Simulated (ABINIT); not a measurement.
A series of runs on SnO2 (Cassiterite).

The structure is tetragonal, space group P4_2/mnm (No. 136). Conventional cell: a = 4.738 Å, b = 4.738 Å, c = 3.187 Å, α = 90.00°, β = 90.00°, γ = 90.00°. Sn has 6 O at 2.05 to 2.06 Å nearest. Nearest to O lie 3 Sn at 2.05 to 2.06 Å. Farther neighbours and most contacts between anions are not listed.

```
Sn O
1.0
     4.73800    0.00000    0.00000
     0.00000    4.73800    0.00000
     0.00000    0.00000    3.18650
Sn O
2 4
Cartesian
  0.0000 0.0000 0.0000
  2.3690 2.3690 1.5933
  1.4550 1.4550 0.0000
  0.9140 3.8240 1.5933
  3.2830 3.2830 0.0000
  3.8240 0.9140 1.5933
```

The cell and positions come from the Crystallography Open Database and are kept as given unless a step says otherwise.

One G0W0 run on PBE (2×2×4 mesh, 145 bands, screening to 106.1 eV, Godby-Needs plasmon pole) corrected all points of the mesh. The rows give the highest filled level at some of them and its correction, each set counted from its own valence top. Program: ABINIT 10.8.3.

| k point | PBE level (eV) | correction (eV) |
| --- | --- | --- |
| (0.000, 0.000, 0.500) | -1.254 | -0.238 |
| (0.500, 0.500, 0.250) | -0.8623 | 0.151 |
| (0.500, 0.000, 0.500) | -0.7127 | 0.149 |
| (0.500, 0.000, 0.000) | -0.6297 | -0.040 |
| (0.000, 0.000, 0.250) | -0.4944 | -0.123 |
| Γ | 0 | 0.000 |

Fit the values against the PBE level by a straight line and predict the withheld point, (0.500, 0.500, 0.500) (PBE level = -0.8261). How good is the prediction?

Least squares: the means are x = -0.6588 and y = -0.017 eV; Σ(x − x̄)(y − ȳ) = 0.08156 and Σ(x − x̄)² = 0.8604, so the slope is 0.0948.

correction: 0.046 +0.0948 x eV, with an r.m.s. residual of 0.135 eV. It predicts -0.033 eV; the run gave -0.156 eV, a miss of −0.123 eV, 32 % of the range of the series. The form is too simple for this series.

A rigid shift has slope zero. Here the highest filled band is stretched by 9.5 %, and over these points the correction spans 0.39 eV. The scatter about the line shows that the correction follows the character of each state, not its energy alone.

Limits: not at the basis limit; no spin-orbit coupling; coarse k mesh.

Measured cost of this study's runs, whether or not they are used above (ABINIT, PBE, SnO2, 6 atoms, cutoff 42 Ha), all on 4 MPI ranks of Arm Neoverse V2, shared host:

| run | k-mesh | bands | screening cutoff | frequencies | wall time |
| --- | --- | --- | --- | --- | --- |
| SCF | 4×4×6 | – | – | – | 61 s |
| states at fixed density | 2×2×4 | 159 | – | – | 81 s |
| screening | 2×2×4 | 145 | 3.9 Ha | plasmon pole | 69 s |
| G0W0 self-energy | 2×2×4 | 145 | 3.9 Ha | plasmon pole | 1.7 min |

Each time is that of one step. Some steps read the files of earlier runs, which need not all be listed here.

[Paths, hosts, dates, memory and timing lines, banners, echoed tables and standing remarks are left out of the program output.]

[Logs are printed without paths, hosts, clocks, repeated set-up lines and the standing remarks that a program may print on its own settings, such as how far it seeks lower states.]

[Runs of the session that timed out or met a known fault of the program may be left out.]

[Hosts, paths, dates, database ids (printed as entryN), source tags and the programs' standing remarks are cut or masked in the printed files.]

[G0W0 gaps are taken among the corrected bands and points alone; a level outside them can change the order at an edge.]

[Where the unnamed code stands beside ABINIT at settings called matched, ABINIT's density can come from a denser mesh and the files from another edition; pairs whose starting gaps differed by over 0.03 eV were left out, so agreement reads better than it is.]
